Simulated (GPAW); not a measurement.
Two runs on InHO2 (Pmn2_1).

```xyz
8
Lattice="3.2700 0.0000 0.0000 0.0000 4.5600 0.0000 0.0000 0.0000 5.2600" Properties=species:S:1:pos:R:3 pbc="T T T"
In    0.0000    3.3544    0.0000
In    1.6350    1.2056    2.6300
H     0.0000    3.5887    2.5248
H     1.6350    0.9713    5.1548
O     0.0000    4.4779    1.9146
O     1.6350    0.0821    4.5446
O     0.0000    2.3803    3.3559
O     1.6350    2.1797    0.7259
```

The cell and positions come from the Crystallography Open Database and are kept as given unless a step says otherwise.

The first (GPAW, G0W0 on LDA, PAW, 4×2×2 mesh, 82 bands, screening to 60 eV, Godby-Needs plasmon pole) moved the gap on the mesh from 2.04 eV to 3.57 eV.

Question: What gap does the second give (GPAW, one-shot Hartree-Fock on LDA, PAW, 4×2×2 mesh, static)?

11.49 eV, that is +7.92 eV from the first. Without screening, exchange opens the gap far too much.

The 4×2×2 mesh is coarse for this cell, which bears on the long-range parts of exchange and screening.

Measured cost of this study's runs, whether or not they are used above (GPAW, InHO2, 8 atoms, cutoff 600 eV), all on 4 MPI ranks of Arm Neoverse V2, shared host:

| run | level | k-mesh | bands | screening cutoff | frequencies | wall time |
| --- | --- | --- | --- | --- | --- | --- |
| SCF | LDA | 8×6×4 | – | – | – | 80 s |
| states at fixed density | LDA | 4×2×2 | 188 | – | – | 58 s |
| G0W0 | LDA | 4×2×2 | 82 | 60 eV | plasmon pole | 17 s |
| hybrid levels | Hartree-Fock on LDA | 4×2×2 | – | – | – | 2.4 s |

Each time is that of one step. Some steps read the files of earlier runs, which need not all be listed here.

[Paths, hosts, dates, memory and timing lines, banners, echoed tables and standing remarks are left out of the program output.]

[Logs are printed without paths, hosts, clocks, repeated set-up lines and the standing remarks that a program may print on its own settings, such as how far it seeks lower states.]

[Runs of the session that timed out or met a known fault of the program may be left out.]

[Hosts, paths, dates, database ids (printed as entryN), source tags and the programs' standing remarks are cut or masked in the printed files.]
